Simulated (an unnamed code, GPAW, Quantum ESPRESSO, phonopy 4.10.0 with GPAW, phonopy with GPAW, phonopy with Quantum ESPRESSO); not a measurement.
# WC (Qusongite): what a setting does to phonons from forces, part 2 of 2

Aim: how the phonons of WC (Qusongite) from displaced cells move with one setting.

Quantum ESPRESSO 7.5; DFT LDA, scalar-relativistic, plane waves, JTH PAW pseudopotentials (first level; the others are named where they enter).

So far, highest optical zone-centre mode (no LO-TO term) (cm⁻¹): step 5 (from forces to phonons, Quantum ESPRESSO LDA (own cell)) 631; step 7 (force constants by phonopy, k mesh 24×24×19, LDA, phonopy 4.10.0 with GPAW) 628; step 10 (force constants by phonopy, k mesh 6×6×5, LDA, phonopy 4.10.0 with GPAW) 634.

### Step 12. Forces on displaced atoms, k mesh 9×9×7

Level of this step: DFT LDA, scalar-relativistic, plane waves, GPAW PAW setups (GPAW).

The input, forces.py:

```python
import os
import numpy as np
from ase.io import read, write
from gpaw import GPAW, PW, FermiDirac
from glob import glob
from ase.parallel import parprint, world

def calculator(label):
    return GPAW(mode=PW(650), xc='LDA', kpts={'size': (9, 9, 7), 'gamma': True}, occupations=FermiDirac(0.1),
                convergence={'forces': 1e-4, 'density': 1e-7}, maxiter=200, txt=label + '.txt')

forces = []
for name in sorted(glob('POSCAR-*')):
    atoms = read(name, format='vasp')
    atoms.calc = calculator(name.replace('POSCAR', 'disp'))
    forces.append(atoms.get_forces())
    parprint(name, 'energy', round(atoms.get_potential_energy(), 6), 'eV  largest force', round(float(abs(forces[-1]).max()), 5), 'eV/A', flush=True)
if world.rank == 0:
    np.save('forces.npy', np.array(forces))
```

The input, POSCAR:

```
W  C 
 1.0000000000000000
     2.8843204351873668    0.0000000000000000    0.0000000000000000
    -1.4421602175936834    2.4978947695268472    0.0000000000000000
     0.0000000000000000    0.0000000000000000    2.8120297999999999
 W   C  
   1   1
Direct
  0.0000000000000000  0.0000000000000000  0.0000000000000000
  0.6666666666666666  0.3333333333333333  0.4999999999999999
```

The input, displace.py:

```python
import phonopy
from phonopy.interface.calculator import read_crystal_structure, write_supercells_with_displacements

cell, info = read_crystal_structure('POSCAR', interface_mode='vasp')
ph = phonopy.Phonopy(cell, supercell_matrix=[1, 1, 1], primitive_matrix='P')
ph.generate_displacements(distance=0.02)
write_supercells_with_displacements('vasp', ph.supercell, ph.supercells_with_displacements)
ph.save('phonopy_disp.yaml')
print(len(ph.supercells_with_displacements), 'displaced supercells of', len(ph.supercell), 'atoms')
```

Run with:

```
$ python displace.py
$ mpirun -n 4 gpaw python forces.py
```

What it wrote:

```text
POSCAR-001 energy -23.488121 eV  largest force 0.22884 eV/A
POSCAR-002 energy -23.488121 eV  largest force 0.22884 eV/A
```

The largest force component is 0.23 eV/Å.

### Step 13. From forces to phonons, k mesh 9×9×7

The input, phonons.py:

```python
import numpy as np
import phonopy

ph = phonopy.load('phonopy_disp.yaml', produce_fc=False, is_nac=False)
f = np.load('forces.npy')
ph.forces = f - f.mean(axis=1, keepdims=True)
ph.produce_force_constants()
ph.symmetrize_force_constants()
ph.run_qpoints([[0, 0, 0]])
print('THz', np.round(ph.qpoints.frequencies[0], 3))
ph.set_irreps([0, 0, 0], degeneracy_tolerance=0.05)
ph.show_irreps()
```

Run with:

```
$ python phonons.py
```

What it wrote:

```text
THz [ 0.     0.     0.    17.535 18.612 18.612]

-------------------------------
  Irreducible representations
-------------------------------
q-point: [0. 0. 0.]
Point group: -6m2
Point group at q-point: -6m2

Original rotation matrices:

     1         2         3         4         5         6
 --------  --------  --------  --------  --------  --------
  1  0  0  -1  1  0   0 -1  0   1  0  0  -1  1  0   0 -1  0
  0  1  0  -1  0  0   1 -1  0   0  1  0  -1  0  0   1 -1  0
  0  0  1   0  0 -1   0  0  1   0  0 -1   0  0  1   0  0 -1

     7         8         9        10        11        12
 --------  --------  --------  --------  --------  --------
[...]
Transformation matrix:

 1.000 -0.000  0.000
 0.000  1.000  0.000
 0.000  0.000  1.000

Rotation matrices after transformation matrix:

     E        S3        C3        sgh       C3        S3
 --------  --------  --------  --------  --------  --------
[...]
C'2       sgv       C'2       sgv       C'2       sgv
 --------  --------  --------  --------  --------  --------
[...]
-1  0  0   1 -1  0   0  1  0  -1  0  0   1 -1  0   0  1  0
  0  0 -1   0  0  1   0  0 -1   0  0  1   0  0 -1   0  0  1

Character table:

  1 (  -0.000): Not found. Try adjusting tolerance value in IRREPS.
    ( 3,   0.0) ( 2, 180.0) ( 0,   0.0) ( 1,   0.0) ( 0,   0.0) ( 2, 180.0)
    ( 1, 180.0) ( 1,   0.0) ( 1, 180.0) ( 1,   0.0) ( 1, 180.0) ( 1,   0.0)

  4 (  17.535): A2''
    ( 1,   0.0) ( 1, 180.0) ( 1,   0.0) ( 1, 180.0) ( 1,   0.0) ( 1, 180.0)
    ( 1, 180.0) ( 1,   0.0) ( 1, 180.0) ( 1,   0.0) ( 1, 180.0) ( 1,   0.0)

  5 (  18.612): E'
    ( 2,   0.0) ( 1, 180.0) ( 1, 180.0) ( 2,   0.0) ( 1, 180.0) ( 1, 180.0)
    ( 0,   0.0) ( 0,   0.0) ( 0,   0.0) ( 0,   0.0) ( 0,   0.0) ( 0,   0.0)
```

The highest optical mode goes from 631 cm⁻¹ in the first run to 621 cm⁻¹ in the same cell.

### Step 14. Side by side: Quantum ESPRESSO LDA JTH PAW 50 (own cell) and GPAW LDA 650, k 9x9x7

Modes are paired by rank here, not by symmetry.

Worked out from the results:

```yaml
root_mean_square_difference: 11.91 cm⁻¹
largest_difference: 15.09 cm⁻¹
```

Mode numbers are those of the first run; the acoustic modes at Γ are left out. Frequencies side by side, by row:

| q (reciprocal lattice) | mode | Quantum ESPRESSO LDA JTH PAW 50 (own cell) (cm⁻¹) | GPAW LDA 650, k 9x9x7 (cm⁻¹) |
| --- | --- | --- | --- |
| 0 0 0 | 4 | 600 | 584.9 |
| 0 0 0 | 5 | 630.8 | 620.8 |
| 0 0 0 | 6 | 630.8 | 620.8 |

The largest difference on the solved modes is 15.1 cm⁻¹, 2.4 % of the first level's highest frequency, between 600 and 585 cm⁻¹ as paired by rank.

### Step 15. Forces on displaced atoms, k mesh 14×14×10

forces.py, as its differences from that of step 12:

```diff
@@ -8,3 +8,3 @@
 def calculator(label):
-    return GPAW(mode=PW(650), xc='LDA', kpts={'size': (9, 9, 7), 'gamma': True}, occupations=FermiDirac(0.1),
+    return GPAW(mode=PW(650), xc='LDA', kpts={'size': (14, 14, 10), 'gamma': True}, occupations=FermiDirac(0.1),
                 convergence={'forces': 1e-4, 'density': 1e-7}, maxiter=200, txt=label + '.txt')
```

POSCAR is that of step 12.

displace.py is that of step 12.

Run with:

```
$ python displace.py
$ mpirun -n 4 gpaw python forces.py
```

What it wrote:

```text
POSCAR-001 energy -23.491356 eV  largest force 0.23089 eV/A
POSCAR-002 energy -23.491356 eV  largest force 0.23089 eV/A
```

The largest force component is 0.23 eV/Å.

### Step 16. From forces to phonons, k mesh 14×14×10

phonons.py is that of step 13.

Run with:

```
$ python phonons.py
```

What it wrote:

```text
THz [-0.    -0.     0.    17.87  18.695 18.695]

-------------------------------
  Irreducible representations
-------------------------------
q-point: [0. 0. 0.]
Point group: -6m2
Point group at q-point: -6m2

Original rotation matrices:

     1         2         3         4         5         6
 --------  --------  --------  --------  --------  --------
  1  0  0  -1  1  0   0 -1  0   1  0  0  -1  1  0   0 -1  0
  0  1  0  -1  0  0   1 -1  0   0  1  0  -1  0  0   1 -1  0
  0  0  1   0  0 -1   0  0  1   0  0 -1   0  0  1   0  0 -1

     7         8         9        10        11        12
 --------  --------  --------  --------  --------  --------
[...]
Transformation matrix:

 1.000 -0.000  0.000
 0.000  1.000  0.000
 0.000  0.000  1.000

Rotation matrices after transformation matrix:

     E        S3        C3        sgh       C3        S3
 --------  --------  --------  --------  --------  --------
[...]
C'2       sgv       C'2       sgv       C'2       sgv
 --------  --------  --------  --------  --------  --------
[...]
-1  0  0   1 -1  0   0  1  0  -1  0  0   1 -1  0   0  1  0
  0  0 -1   0  0  1   0  0 -1   0  0  1   0  0 -1   0  0  1

Character table:

  1 (  -0.000): Not found. Try adjusting tolerance value in IRREPS.
    ( 3,   0.0) ( 2, 180.0) ( 0,   0.0) ( 1,   0.0) ( 0,   0.0) ( 2, 180.0)
    ( 1, 180.0) ( 1,   0.0) ( 1, 180.0) ( 1,   0.0) ( 1, 180.0) ( 1,   0.0)

  4 (  17.870): A2''
    ( 1,   0.0) ( 1, 180.0) ( 1,   0.0) ( 1, 180.0) ( 1,   0.0) ( 1, 180.0)
    ( 1, 180.0) ( 1,   0.0) ( 1, 180.0) ( 1,   0.0) ( 1, 180.0) ( 1,   0.0)

  5 (  18.695): E'
    ( 2,   0.0) ( 1, 180.0) ( 1, 180.0) ( 2,   0.0) ( 1, 180.0) ( 1, 180.0)
    ( 0,   0.0) ( 0,   0.0) ( 0,   0.0) ( 0,   0.0) ( 0,   0.0) ( 0,   0.0)
```

The highest optical mode goes from 631 cm⁻¹ in the first run to 624 cm⁻¹ in the same cell.

### Step 17. Side by side: Quantum ESPRESSO LDA JTH PAW 50 (own cell) and GPAW LDA 650, k 14x14x10

Modes are paired by rank here, not by symmetry.

Worked out from the results:

| Item | Value |
| --- | --- |
| root-mean-square difference | 6.28 cm⁻¹ |
| largest difference | 7.18 cm⁻¹ |

Mode numbers are those of the first run; the acoustic modes at Γ are left out. Frequencies side by side, by row:

| q (reciprocal lattice) | mode | Quantum ESPRESSO LDA JTH PAW 50 (own cell) (cm⁻¹) | GPAW LDA 650, k 14x14x10 (cm⁻¹) |
| --- | --- | --- | --- |
| 0 0 0 | 4 | 600 | 596.1 |
| 0 0 0 | 5 | 630.8 | 623.6 |
| 0 0 0 | 6 | 630.8 | 623.6 |

The largest difference on the solved modes is 7.2 cm⁻¹, 1.1 % of the first level's highest frequency, between 631 and 624 cm⁻¹ as paired by rank.

### Step 18. Displaced cells, k mesh 18×18×14

forces.py, as its differences from that of step 15:

```diff
@@ -8,3 +8,3 @@
 def calculator(label):
-    return GPAW(mode=PW(650), xc='LDA', kpts={'size': (14, 14, 10), 'gamma': True}, occupations=FermiDirac(0.1),
+    return GPAW(mode=PW(650), xc='LDA', kpts={'size': (18, 18, 14), 'gamma': True}, occupations=FermiDirac(0.1),
                 convergence={'forces': 1e-4, 'density': 1e-7}, maxiter=200, txt=label + '.txt')
```

POSCAR is that of step 15.

displace.py is that of step 15.

Run with:

```
$ python displace.py
$ mpirun -n 4 gpaw python forces.py
```

What it wrote:

```text
POSCAR-001 energy -23.491484 eV  largest force 0.23345 eV/A
POSCAR-002 energy -23.491484 eV  largest force 0.23345 eV/A
```

The largest force component is 0.23 eV/Å.

### Step 19. Force constants by phonopy, k mesh 18×18×14

phonons.py is that of step 16.

Run with:

```
$ python phonons.py
```

What it wrote:

```text
THz [-0.     0.     0.    17.796 18.799 18.799]

-------------------------------
  Irreducible representations
-------------------------------
q-point: [0. 0. 0.]
Point group: -6m2
Point group at q-point: -6m2

Original rotation matrices:

     1         2         3         4         5         6
 --------  --------  --------  --------  --------  --------
  1  0  0  -1  1  0   0 -1  0   1  0  0  -1  1  0   0 -1  0
  0  1  0  -1  0  0   1 -1  0   0  1  0  -1  0  0   1 -1  0
  0  0  1   0  0 -1   0  0  1   0  0 -1   0  0  1   0  0 -1

     7         8         9        10        11        12
 --------  --------  --------  --------  --------  --------
[...]
Transformation matrix:

 1.000 -0.000  0.000
 0.000  1.000  0.000
 0.000  0.000  1.000

Rotation matrices after transformation matrix:

     E        S3        C3        sgh       C3        S3
 --------  --------  --------  --------  --------  --------
[...]
C'2       sgv       C'2       sgv       C'2       sgv
 --------  --------  --------  --------  --------  --------
[...]
-1  0  0   1 -1  0   0  1  0  -1  0  0   1 -1  0   0  1  0
  0  0 -1   0  0  1   0  0 -1   0  0  1   0  0 -1   0  0  1

Character table:

  1 (  -0.000): Not found. Try adjusting tolerance value in IRREPS.
    ( 3,   0.0) ( 2, 180.0) ( 0,   0.0) ( 1,   0.0) ( 0,   0.0) ( 2, 180.0)
    ( 1, 180.0) ( 1,   0.0) ( 1, 180.0) ( 1,   0.0) ( 1, 180.0) ( 1,   0.0)

  4 (  17.796): A2''
    ( 1,   0.0) ( 1, 180.0) ( 1,   0.0) ( 1, 180.0) ( 1,   0.0) ( 1, 180.0)
    ( 1, 180.0) ( 1,   0.0) ( 1, 180.0) ( 1,   0.0) ( 1, 180.0) ( 1,   0.0)

  5 (  18.799): E'
    ( 2,   0.0) ( 1, 180.0) ( 1, 180.0) ( 2,   0.0) ( 1, 180.0) ( 1, 180.0)
    ( 0,   0.0) ( 0,   0.0) ( 0,   0.0) ( 0,   0.0) ( 0,   0.0) ( 0,   0.0)
```

The highest optical mode goes from 631 cm⁻¹ in the first run to 627 cm⁻¹ in the same cell.

### Step 20. Side by side: Quantum ESPRESSO LDA JTH PAW 50 (own cell) and GPAW LDA 650, k 18x18x14

Modes are paired by rank here, not by symmetry.

Numbers from this step:

* root-mean-square difference: 4.78 cm⁻¹
* largest difference: 6.39 cm⁻¹

Mode numbers are those of the first run; the acoustic modes at Γ are left out. Frequencies side by side, by row:

| q (reciprocal lattice) | mode | Quantum ESPRESSO LDA JTH PAW 50 (own cell) (cm⁻¹) | GPAW LDA 650, k 18x18x14 (cm⁻¹) |
| --- | --- | --- | --- |
| 0 0 0 | 4 | 600 | 593.6 |
| 0 0 0 | 5 | 630.8 | 627.1 |
| 0 0 0 | 6 | 630.8 | 627.1 |

The largest difference on the solved modes is 6.4 cm⁻¹, 1.0 % of the first level's highest frequency, between 600 and 594 cm⁻¹ as paired by rank.

### Step 21. The ladder

Results are set side by side.

Optical modes at the zone centre, no LO-TO term. Levels:

| level | volume (Å³/atom) | highest (cm⁻¹) | median (cm⁻¹) | lowest optical (cm⁻¹) | imaginary modes |
| --- | --- | --- | --- | --- | --- |
| Quantum ESPRESSO LDA JTH PAW 50 (own cell) | 10.13 | 630.8 | 630.8 | 600 | 0 |
| GPAW LDA 650, k 24x24x19 | 10.13 | 627.7 | 627.7 | 592.4 | 0 |
| GPAW LDA 650, k 6x6x5 | 10.13 | 634.5 | 634.5 | 574.6 | 0 |
| GPAW LDA 650, k 9x9x7 | 10.13 | 620.8 | 620.8 | 584.9 | 0 |
| GPAW LDA 650, k 14x14x10 | 10.13 | 623.6 | 623.6 | 596.1 | 0 |
| GPAW LDA 650, k 18x18x14 | 10.13 | 627.1 | 627.1 | 593.6 | 0 |

The highest mode spans 620.8 to 634.5 cm⁻¹ over the rows.

### Step 22. Summary of results

| Quantity | Value |
| --- | --- |
| space group after relaxation | P-6m2 |
| highest and lowest optical mode, Quantum ESPRESSO LDA JTH PAW 50 (own cell) | 631 and 600 cm⁻¹ |
| highest and lowest optical mode, GPAW LDA 650, k 24x24x19 | 628 and 592 cm⁻¹ |
| highest and lowest optical mode, GPAW LDA 650, k 6x6x5 | 634 and 575 cm⁻¹ |
| highest and lowest optical mode, GPAW LDA 650, k 9x9x7 | 621 and 585 cm⁻¹ |
| highest and lowest optical mode, GPAW LDA 650, k 14x14x10 | 624 and 596 cm⁻¹ |
| highest and lowest optical mode, GPAW LDA 650, k 18x18x14 | 627 and 594 cm⁻¹ |
| highest optical zone-centre mode (no LO-TO term) (first level) | 630.8 cm⁻¹ |

**Reading.** Beside k 24x24x19, k 14x14x10 and k 18x18x14 hold all modes within the tolerance of 6 cm⁻¹, while k 6x6x5 moves one by 17.8 cm⁻¹. Against the plane-wave reference k 24x24x19 misses by 0.81 % of its highest frequency (root mean square), an offset that the series doesn't resolve (program, basis, potentials). With Quantum ESPRESSO LDA the optical modes of WC (Qusongite) at the zone centre run from 600 to 631 cm⁻¹, so it is stable at Γ. No row of the table has an imaginary mode at the zone centre; other wavevectors were not solved. All members share one cell. These are harmonic frequencies at zero temperature: anharmonic shifts and linewidths and thermal expansion are left out. Spin-orbit coupling is left out, which can matter for the heavy elements here. In a metal the frequencies hang on the k mesh and the smearing, most of all near Kohn anomalies. The unnamed code's run uses PAW files made for PBE under another functional. The electrons are smeared by 0.1 eV in the forces, which acts like an electron temperature; in a metal or semimetal, modes can move by several per cent with it and with the k mesh.

[Host names and launcher messages were left out of these logs when they were recorded.]

[Logs are printed without paths, hosts, clocks, repeated set-up lines and the standing remarks that a program may print on its own settings, such as how far it seeks lower states.]

[Hosts, paths, dates, database ids (printed as entryN), source tags and the programs' standing remarks are cut or masked in the printed files.]
